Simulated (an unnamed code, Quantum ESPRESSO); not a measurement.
# KF: vibrational entropy S against temperature, fitted and tested on a withheld row

System: KF, 1 K and 1 F in the cell, space group Pm-3m. Cell as run: a = 3.081, b = 3.081, c = 3.081 Å, angles 90.0, 90.0, 90.0°, 2 atoms.

Method: DFT LDA, scalar-relativistic, plane waves, JTH PAW pseudopotentials (Quantum ESPRESSO 7.5). Settings shared by all rows: cutoff 50 Ry, 8×8×8 k-mesh, fixed occupations, 4×4×4 q-mesh, acoustic sum rule “simple”, DOS mesh 15×15×15. QE JTH and the unnamed code, PAW differ by 3.6 cm⁻¹ in the root mean square and by 5.5 cm⁻¹ at most, 1.7 % of the highest mode compared (acoustic modes at Γ left out; ph.x's values are those before the sum rule); the two use different potentials, and the cell was not relaxed for the second set. These are harmonic frequencies at zero temperature: anharmonic shifts and linewidths and thermal expansion are left out. The structure comes from a database and need not be the phase that is stable at ambient conditions.

Harmonic thermodynamic functions per atom, summed over the density of states scaled to three modes an atom; melting is ignored.

Results; the value marked ? is withheld:

| temperature (K) | vibrational entropy S (J/mol-atom/K) |
| --- | --- |
| 0 | 0.00 |
| 50 | 2.15 |
| 100 | 9.08 |
| 200 | 21.98 |
| 300 | 31.12 |
| 400 | 37.94 |
| 500 | ? |
| 600 | 47.79 |
| 700 | 51.58 |
| 800 | 54.87 |
| 900 | 57.78 |
| 1000 | 60.40 |

Choose a law, fit it, and give the withheld vibrational entropy S (temperature = 500 K).

**Law.** At high temperature the harmonic entropy is S = 3R [ln(T/θ₀) + 1] + b/T², with kθ₀ the geometric mean of ħω, so S − 3R ln T is a straight line in 1/T² (3R = 24.943 J/(mol K), T in K). Only rows from 300 K up are used. In symbols, S − 3R ln T = c0 + c1 (10⁴/T²), with vibrational entropy S in J/mol-atom/K.

**Fit.** Least squares on 7 rows: the means are 0.0371096 for 10⁴/T² and -111.703 for S − 3R ln T; the sums about the means are Sxx = 0.00829651 and Sxy = 0.062147. So c1 = Sxy/Sxx = 7.4907 and c0 = -111.703 − c1 × 0.0371096 = -111.981.

| temperature (K) | 10⁴/T² | S − 3R ln T | computed | fit | computed − fit |
| --- | --- | --- | --- | --- | --- |
| 300 | 0.11111 | -111.1517 | 31.12 | 31.123 | -0.003 |
| 400 | 0.0625 | -111.5075 | 37.94 | 37.935 | 0.005 |
| 600 | 0.027778 | -111.7712 | 47.79 | 47.788 | 0.002 |
| 700 | 0.020408 | -111.8262 | 51.58 | 51.578 | 0.002 |
| 800 | 0.015625 | -111.8669 | 54.87 | 54.873 | -0.003 |
| 900 | 0.012346 | -111.8949 | 57.78 | 57.786 | -0.006 |
| 1000 | 0.01 | -111.9029 | 60.40 | 60.397 | 0.003 |

The intercept is 3R (1 − ln θ₀), so θ₀ = exp(1 − c0/3R) = 242 K, or 168 cm⁻¹.

**Prediction.** At temperature = 500 K, 10⁴/T² = 0.04, the fit gives S − 3R ln T = -111.6814, so the law predicts 43.332 J/mol-atom/K. The computed value is 43.33 J/mol-atom/K, within one unit of its last digit of the prediction. The row lies between fitted rows, so this is an interpolation.

Measured cost of this study's runs, whether or not they are used above (LDA, KF, 2 atoms, k-mesh 8×8×8, cutoff 50 Ry), on shared hosts:

| program | run | q-mesh | hardware | wall time |
| --- | --- | --- | --- | --- |
| Quantum ESPRESSO's pw.x | SCF | – | 2 MPI ranks of Arm Neoverse V2 | 5.6 s |
| Quantum ESPRESSO's ph.x | phonons by linear response | 4×4×4 | 2 MPI ranks of Arm Neoverse V2 | 25 min |
| Quantum ESPRESSO's matdyn.x | phonon density of states | 4×4×4 | 1 thread of Arm Neoverse V2 | 2.7 s |

Each time is that of one step. Some steps read the files of earlier runs, which need not all be listed here.

[Hosts, paths, dates, database ids (printed as entryN), source tags and the programs' standing remarks are cut or masked in the printed files.]
